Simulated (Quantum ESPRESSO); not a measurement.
# BaCoS2: spin-resolved density of states, part 2 of 2

Aim: the densities of states of BaCoS2 in the lowest state of several starts.

Quantum ESPRESSO 7.5; PBEsol with U = 3.5 eV on Co d (ortho-atomic projectors); plane waves with GBRV 1.5 PBEsol potentials, no spin-orbit coupling.

So far, absolute magnetization (μB): step 2 (ground-state run) 5.52.

## (3) Post-processing

Level of this step: PBEsol with U = 3.5 eV on Co d (ortho-atomic projectors); plane waves with GBRV 1.5 PBEsol potentials, no spin-orbit coupling, projections on orthogonalised atomic orbitals (Quantum ESPRESSO).

File projwfc.in:

```
&PROJWFC
  prefix = 'pwscf'
  outdir = './tmp'
  filpdos = 'pdos'
  ngauss = 0
  degauss = 0.01
  DeltaE = 0.05
  Emin = 0.11
  Emax = 14.11
/
```

Command:

```console
OMP_NUM_THREADS=1 mpirun -n 4 projwfc.x -nk 4 -in projwfc.in > projwfc.out
```

Log:

```text
[banner, memory and clock lines left out]
Program PROJWFC v.7.5 starts

     [... lines left out ...]
     IMPORTANT: XC functional enforced from input :
     Exchange-correlation= PBESOL
                           (   1   4  10   8   0   0   0)
     Any further DFT definition will be discarded
     Please, verify this is what you really want

     G-vector sticks info

     Check: negative core charge=   -0.000011

     negative rho (up, down):  8.916E-02 8.916E-02

     Gaussian broadening (read from input): ngauss,degauss=   0    0.010000

     Calling projwave ....

  Problem Sizes
  natomwfc =           68
  nbnd     =           55
  nkstot   =           28
  npwx     =         5406
  nkb      =          158

     Atomic states used for projection
     (read from pseudopotential files):

     state #   1: atom   1 (Ba ), wfc  1 (l=0 m= 1)
     state #   2: atom   1 (Ba ), wfc  2 (l=1 m= 1)
     state #   3: atom   1 (Ba ), wfc  2 (l=1 m= 2)
     state #   4: atom   1 (Ba ), wfc  2 (l=1 m= 3)
     state #   5: atom   1 (Ba ), wfc  3 (l=2 m= 1)
     state #   6: atom   1 (Ba ), wfc  3 (l=2 m= 2)
     state #   7: atom   1 (Ba ), wfc  3 (l=2 m= 3)
     state #   8: atom   1 (Ba ), wfc  3 (l=2 m= 4)
     state #   9: atom   1 (Ba ), wfc  3 (l=2 m= 5)
     state #  10: atom   1 (Ba ), wfc  4 (l=0 m= 1)
     state #  11: atom   1 (Ba ), wfc  5 (l=1 m= 1)
     state #  12: atom   1 (Ba ), wfc  5 (l=1 m= 2)
     state #  13: atom   1 (Ba ), wfc  5 (l=1 m= 3)
     state #  14: atom   2 (Ba ), wfc  1 (l=0 m= 1)
     state #  15: atom   2 (Ba ), wfc  2 (l=1 m= 1)
     state #  16: atom   2 (Ba ), wfc  2 (l=1 m= 2)
     state #  17: atom   2 (Ba ), wfc  2 (l=1 m= 3)
     state #  18: atom   2 (Ba ), wfc  3 (l=2 m= 1)
     state #  19: atom   2 (Ba ), wfc  3 (l=2 m= 2)
     state #  20: atom   2 (Ba ), wfc  3 (l=2 m= 3)
     state #  21: atom   2 (Ba ), wfc  3 (l=2 m= 4)
     state #  22: atom   2 (Ba ), wfc  3 (l=2 m= 5)
     state #  23: atom   2 (Ba ), wfc  4 (l=0 m= 1)
     state #  24: atom   2 (Ba ), wfc  5 (l=1 m= 1)
     state #  25: atom   2 (Ba ), wfc  5 (l=1 m= 2)
     state #  26: atom   2 (Ba ), wfc  5 (l=1 m= 3)
     state #  27: atom   3 (Co1), wfc  1 (l=0 m= 1)
     state #  28: atom   3 (Co1), wfc  2 (l=1 m= 1)
     state #  29: atom   3 (Co1), wfc  2 (l=1 m= 2)
     state #  30: atom   3 (Co1), wfc  2 (l=1 m= 3)
     state #  31: atom   3 (Co1), wfc  3 (l=2 m= 1)
     state #  32: atom   3 (Co1), wfc  3 (l=2 m= 2)
     state #  33: atom   3 (Co1), wfc  3 (l=2 m= 3)
     state #  34: atom   3 (Co1), wfc  3 (l=2 m= 4)
     state #  35: atom   3 (Co1), wfc  3 (l=2 m= 5)
     state #  36: atom   3 (Co1), wfc  4 (l=0 m= 1)
     state #  37: atom   3 (Co1), wfc  5 (l=1 m= 1)
     state #  38: atom   3 (Co1), wfc  5 (l=1 m= 2)
     state #  39: atom   3 (Co1), wfc  5 (l=1 m= 3)
     state #  40: atom   4 (Co2), wfc  1 (l=0 m= 1)
     state #  41: atom   4 (Co2), wfc  2 (l=1 m= 1)
     state #  42: atom   4 (Co2), wfc  2 (l=1 m= 2)
     state #  43: atom   4 (Co2), wfc  2 (l=1 m= 3)
     state #  44: atom   4 (Co2), wfc  3 (l=2 m= 1)
     state #  45: atom   4 (Co2), wfc  3 (l=2 m= 2)
     state #  46: atom   4 (Co2), wfc  3 (l=2 m= 3)
     state #  47: atom   4 (Co2), wfc  3 (l=2 m= 4)
     state #  48: atom   4 (Co2), wfc  3 (l=2 m= 5)
     state #  49: atom   4 (Co2), wfc  4 (l=0 m= 1)
     state #  50: atom   4 (Co2), wfc  5 (l=1 m= 1)
     state #  51: atom   4 (Co2), wfc  5 (l=1 m= 2)
     state #  52: atom   4 (Co2), wfc  5 (l=1 m= 3)
     state #  53: atom   5 (S  ), wfc  1 (l=0 m= 1)
     state #  54: atom   5 (S  ), wfc  2 (l=1 m= 1)
     state #  55: atom   5 (S  ), wfc  2 (l=1 m= 2)
     state #  56: atom   5 (S  ), wfc  2 (l=1 m= 3)
     state #  57: atom   6 (S  ), wfc  1 (l=0 m= 1)
     state #  58: atom   6 (S  ), wfc  2 (l=1 m= 1)
     state #  59: atom   6 (S  ), wfc  2 (l=1 m= 2)
     state #  60: atom   6 (S  ), wfc  2 (l=1 m= 3)
     state #  61: atom   7 (S  ), wfc  1 (l=0 m= 1)
     state #  62: atom   7 (S  ), wfc  2 (l=1 m= 1)
     state #  63: atom   7 (S  ), wfc  2 (l=1 m= 2)
     state #  64: atom   7 (S  ), wfc  2 (l=1 m= 3)
     state #  65: atom   8 (S  ), wfc  1 (l=0 m= 1)
     state #  66: atom   8 (S  ), wfc  2 (l=1 m= 1)
     state #  67: atom   8 (S  ), wfc  2 (l=1 m= 2)
     state #  68: atom   8 (S  ), wfc  2 (l=1 m= 3)

 [... projections of the bands left out ...]

Lowdin Charges:

     Atom #   1: total charge =   9.9590, s =  2.1618, p =  6.6094, d =  1.1879,
                 spin up      =   4.9878, s =  1.0822,
                 spin up      =   4.9878, p =  3.3069, pz=  1.0998, px=  1.1037, py=  1.1033,
                 spin up      =   4.9878, d =  0.5987, dz2=  0.1547, dxz=  0.1026, dyz=  0.0992, dx2-y2=  0.1632, dxy=  0.0790,
                 spin down    =   4.9712, s =  1.0795,
                 spin down    =   4.9712, p =  3.3025, pz=  1.0991, px=  1.1019, py=  1.1014,
                 spin down    =   4.9712, d =  0.5892, dz2=  0.1588, dxz=  0.0967, dyz=  0.0947, dx2-y2=  0.1593, dxy=  0.0798,
                 polarization =   0.0165, s =  0.0027, p =  0.0044, d =  0.0094,
     Atom #   2: total charge =   9.9590, s =  2.1618, p =  6.6094, d =  1.1879,
                 spin up      =   4.9713, s =  1.0795,
                 spin up      =   4.9713, p =  3.3025, pz=  1.0991, px=  1.1019, py=  1.1014,
                 spin up      =   4.9713, d =  0.5893, dz2=  0.1588, dxz=  0.0967, dyz=  0.0947, dx2-y2=  0.1592, dxy=  0.0798,
                 spin down    =   4.9877, s =  1.0822,
                 spin down    =   4.9877, p =  3.3069, pz=  1.0998, px=  1.1037, py=  1.1033,
                 spin down    =   4.9877, d =  0.5986, dz2=  0.1547, dxz=  0.1025, dyz=  0.0992, dx2-y2=  0.1632, dxy=  0.0790,
                 polarization =  -0.0165, s = -0.0027, p = -0.0044, d = -0.0094,
     Atom #   3: total charge =  17.1444, s =  2.4484, p =  7.3259, d =  7.3702,
                 spin up      =   9.8534, s =  1.2407,
                 spin up      =   9.8534, p =  3.6851, pz=  1.2374, px=  1.2234, py=  1.2243,
                 spin up      =   9.8534, d =  4.9276, dz2=  0.9780, dxz=  0.9887, dyz=  0.9889, dx2-y2=  0.9904, dxy=  0.9816,
                 spin down    =   7.2910, s =  1.2077,
                 spin down    =   7.2910, p =  3.6408, pz=  1.2283, px=  1.2059, py=  1.2065,
                 spin down    =   7.2910, d =  2.4425, dz2=  0.9484, dxz=  0.1490, dyz=  0.1166, dx2-y2=  0.9768, dxy=  0.2517,
                 polarization =   2.5624, s =  0.0329, p =  0.0443, d =  2.4851,
     Atom #   4: total charge =  17.1448, s =  2.4483, p =  7.3258, d =  7.3706,
                 spin up      =   7.2915, s =  1.2077,
                 spin up      =   7.2915, p =  3.6408, pz=  1.2283, px=  1.2059, py=  1.2065,
                 spin up      =   7.2915, d =  2.4430, dz2=  0.9484, dxz=  0.1503, dyz=  0.1160, dx2-y2=  0.9767, dxy=  0.2516,
                 spin down    =   9.8533, s =  1.2406,
                 spin down    =   9.8533, p =  3.6851, pz=  1.2374, px=  1.2234, py=  1.2243,
                 spin down    =   9.8533, d =  4.9276, dz2=  0.9780, dxz=  0.9887, dyz=  0.9889, dx2-y2=  0.9904, dxy=  0.9816,
                 polarization =  -2.5618, s = -0.0329, p = -0.0443, d = -2.4846,
     Atom #   5: total charge =   5.9986, s =  1.4907, p =  4.5078, d =  0.0000,
                 spin up      =   3.0437, s =  0.7460,
                 spin up      =   3.0437, p =  2.2977, pz=  0.7207, px=  0.7889, py=  0.7881,
                 spin up      =   3.0437, d =  0.0000, dz2=  0.0000, dxz=  0.0000, dyz=  0.0000, dx2-y2=  0.0000, dxy=  0.0000,
                 spin down    =   2.9548, s =  0.7447,
                 spin down    =   2.9548, p =  2.2101, pz=  0.7256, px=  0.7418, py=  0.7427,
                 spin down    =   2.9548, d =  0.0000, dz2=  0.0000, dxz=  0.0000, dyz=  0.0000, dx2-y2=  0.0000, dxy=  0.0000,
                 polarization =   0.0889, s =  0.0013, p =  0.0876, d =  0.0000,
     Atom #   6: total charge =   5.9986, s =  1.4907, p =  4.5078, d =  0.0000,
                 spin up      =   2.9548, s =  0.7447,
                 spin up      =   2.9548, p =  2.2101, pz=  0.7256, px=  0.7418, py=  0.7427,
                 spin up      =   2.9548, d =  0.0000, dz2=  0.0000, dxz=  0.0000, dyz=  0.0000, dx2-y2=  0.0000, dxy=  0.0000,
                 spin down    =   3.0437, s =  0.7460,
                 spin down    =   3.0437, p =  2.2977, pz=  0.7207, px=  0.7888, py=  0.7881,
                 spin down    =   3.0437, d =  0.0000, dz2=  0.0000, dxz=  0.0000, dyz=  0.0000, dx2-y2=  0.0000, dxy=  0.0000,
                 polarization =  -0.0889, s = -0.0013, p = -0.0875, d =  0.0000,
     Atom #   7: total charge =   5.8042, s =  1.5085, p =  4.2957, d =  0.0000,
                 spin up      =   2.9021, s =  0.7542,
                 spin up      =   2.9021, p =  2.1479, pz=  0.7554, px=  0.6970, py=  0.6955,
                 spin up      =   2.9021, d =  0.0000, dz2=  0.0000, dxz=  0.0000, dyz=  0.0000, dx2-y2=  0.0000, dxy=  0.0000,
                 spin down    =   2.9021, s =  0.7542,
                 spin down    =   2.9021, p =  2.1478, pz=  0.7554, px=  0.6970, py=  0.6954,
                 spin down    =   2.9021, d =  0.0000, dz2=  0.0000, dxz=  0.0000, dyz=  0.0000, dx2-y2=  0.0000, dxy=  0.0000,
                 polarization =   0.0001, s =  0.0000, p =  0.0001, d =  0.0000,
     Atom #   8: total charge =   5.8042, s =  1.5085, p =  4.2957, d =  0.0000,
                 spin up      =   2.9021, s =  0.7542,
                 spin up      =   2.9021, p =  2.1479, pz=  0.7554, px=  0.6970, py=  0.6955,
                 spin up      =   2.9021, d =  0.0000, dz2=  0.0000, dxz=  0.0000, dyz=  0.0000, dx2-y2=  0.0000, dxy=  0.0000,
                 spin down    =   2.9021, s =  0.7542,
                 spin down    =   2.9021, p =  2.1478, pz=  0.7554, px=  0.6970, py=  0.6954,
                 spin down    =   2.9021, d =  0.0000, dz2=  0.0000, dxz=  0.0000, dyz=  0.0000, dx2-y2=  0.0000, dxy=  0.0000,
                 polarization =   0.0001, s =  0.0000, p =  0.0001, d =  0.0000,
     Spilling Parameter:   0.0024
```

Elapsed: 3.2 s, on 4 MPI ranks of Arm Neoverse V1, shared host; peak memory 0.49 GiB; 13 s of CPU time.

The density of states has structure finer than the step of the table below, so its rows give means over 0.5 eV, whole bins alone (the curve runs from -9.00 to 5.05 eV). Peaks (eV: height): up -6.50: 5.4, -5.75: 5.3, -2.95: 6.58, 4.60: 5.26; down -6.50: 5.42, -5.75: 5.29, -2.95: 6.57, 4.60: 5.26; Ba1 p up -2.95: 0.0992, 3.35: 0.0869, 3.80: 0.0769, 4.15: 0.101; Ba1 p down -4.25: 0.0423, -2.90: 0.0794, 3.75: 0.0877, 4.10: 0.0751; Co3 d up -6.50: 3.67, -5.75: 4.36, -4.70: 1.06.

Gaussian broadening of 0.136 eV on the SCF mesh. Table of density of states by energy, zero at the Fermi level; means over each step; 7 of 10 lines; values in states/eV/cell:

| energy (eV) | up | down | Ba1 p up | Ba1 p down | Co3 d up | Co3 d down | Co4 d up |
| --- | --- | --- | --- | --- | --- | --- | --- |
| -8.0 | 0 | 0 | 0 | 0 | 0 | 0 | 0 |
| -7.5 | 0.00161 | 0.00159 | 1.2e-5 | 6.2e-6 | 1.6e-4 | 5.6e-5 | 6.1e-5 |
| -7.0 | 0.923 | 0.915 | 0.00437 | 0.00597 | 0.329 | 0.0259 | 0.0260 |
| -6.5 | 3.69 | 3.69 | 0.00523 | 0.0101 | 2.38 | 0.0388 | 0.0386 |
| -6.0 | 3.29 | 3.28 | 0.00811 | 0.0170 | 2.61 | 0.0257 | 0.0257 |
| -5.5 | 3.06 | 3.08 | 0.0129 | 0.00658 | 2.27 | 0.0571 | 0.0570 |
| -5.0 | 1.71 | 1.71 | 0.0114 | 0.0149 | 0.384 | 0.0983 | 0.0980 |
| -4.5 | 3.69 | 3.70 | 0.0289 | 0.0279 | 0.643 | 0.732 | 0.729 |
| -4.0 | 2.68 | 2.67 | 0.0227 | 0.0273 | 0.138 | 0.610 | 0.614 |
| -3.5 | 2.62 | 2.62 | 0.0295 | 0.0177 | 0.182 | 0.687 | 0.685 |
| -3.0 | 5.40 | 5.39 | 0.0783 | 0.0586 | 0.182 | 0.954 | 0.953 |
| -2.5 | 4.52 | 4.52 | 0.0320 | 0.0396 | 0.200 | 0.566 | 0.567 |
| -2.0 | 2.75 | 2.74 | 0.0160 | 0.0118 | 0.176 | 0.277 | 0.277 |
| -1.5 | 1.62 | 1.62 | 0.00327 | 0.00559 | 0.0755 | 0.310 | 0.310 |
| -1.0 | 1.79 | 1.79 | 0.00461 | 0.00713 | 0.142 | 0.319 | 0.319 |
| -0.5 | 0.148 | 0.149 | 4.1e-4 | 5.0e-4 | 0.0130 | 0.0216 | 0.0217 |
| 0.0 | 1.90 | 1.90 | 0.00674 | 0.00359 | 0.0140 | 1.52 | 1.51 |
| 0.5 | 2.47 | 2.48 | 0.00813 | 0.00867 | 0.00854 | 1.87 | 1.87 |
| 1.0 | 0.970 | 0.964 | 0.00145 | 0.00452 | 0.00222 | 0.586 | 0.590 |
| 1.5 | 1.09 | 1.09 | 0.00161 | 0.00731 | 0.00399 | 0.513 | 0.515 |
| 2.0 | 1.03 | 1.03 | 0.00691 | 0.00600 | 0.00256 | 0.0963 | 0.0963 |
| 2.5 | 2.26 | 2.26 | 0.0199 | 0.0203 | 0.00889 | 0.120 | 0.120 |
| 3.0 | 3.01 | 3.01 | 0.0345 | 0.0338 | 0.0122 | 0.0949 | 0.0950 |
| 3.5 | 3.92 | 3.92 | 0.0700 | 0.0743 | 0.0103 | 0.0709 | 0.0709 |
| 4.0 | 3.34 | 3.34 | 0.0748 | 0.0664 | 0.0103 | 0.0528 | 0.0528 |
| 4.5 | 4.86 | 4.86 | 0.0546 | 0.0577 | 0.0110 | 0.0490 | 0.0490 |

## (4) What came out

```json
{
  "state": "antiferromagnetic",
  "largest moment in a sphere": "2.42 μB"
}
```

Distinct peaks of the density of states (up) stand at -6.50, -5.75, -2.95, 0.20 and 4.60 eV; the one at -2.95 eV is strongest. These are Kohn–Sham states without spin–orbit coupling, on the mesh of the self-consistent run. The moments are opposed on like sites, so the totals of the two spins are equal and the projections on single atoms show the splitting.

[Logs and program files are shortened in this print: banners, set-up blocks, solver, clock and traceback lines can be left out without a mark of their own.]

[Logs are printed without paths, hosts, clocks, repeated set-up lines and the standing remarks that a program may print on its own settings, such as how far it seeks lower states.]

[Hosts, paths, dates, database ids (printed as entryN), source tags and the programs' standing remarks are cut or masked in the printed files.]

[Where a cell is said to come from a database of computed structures, the database is the Materials Project.]
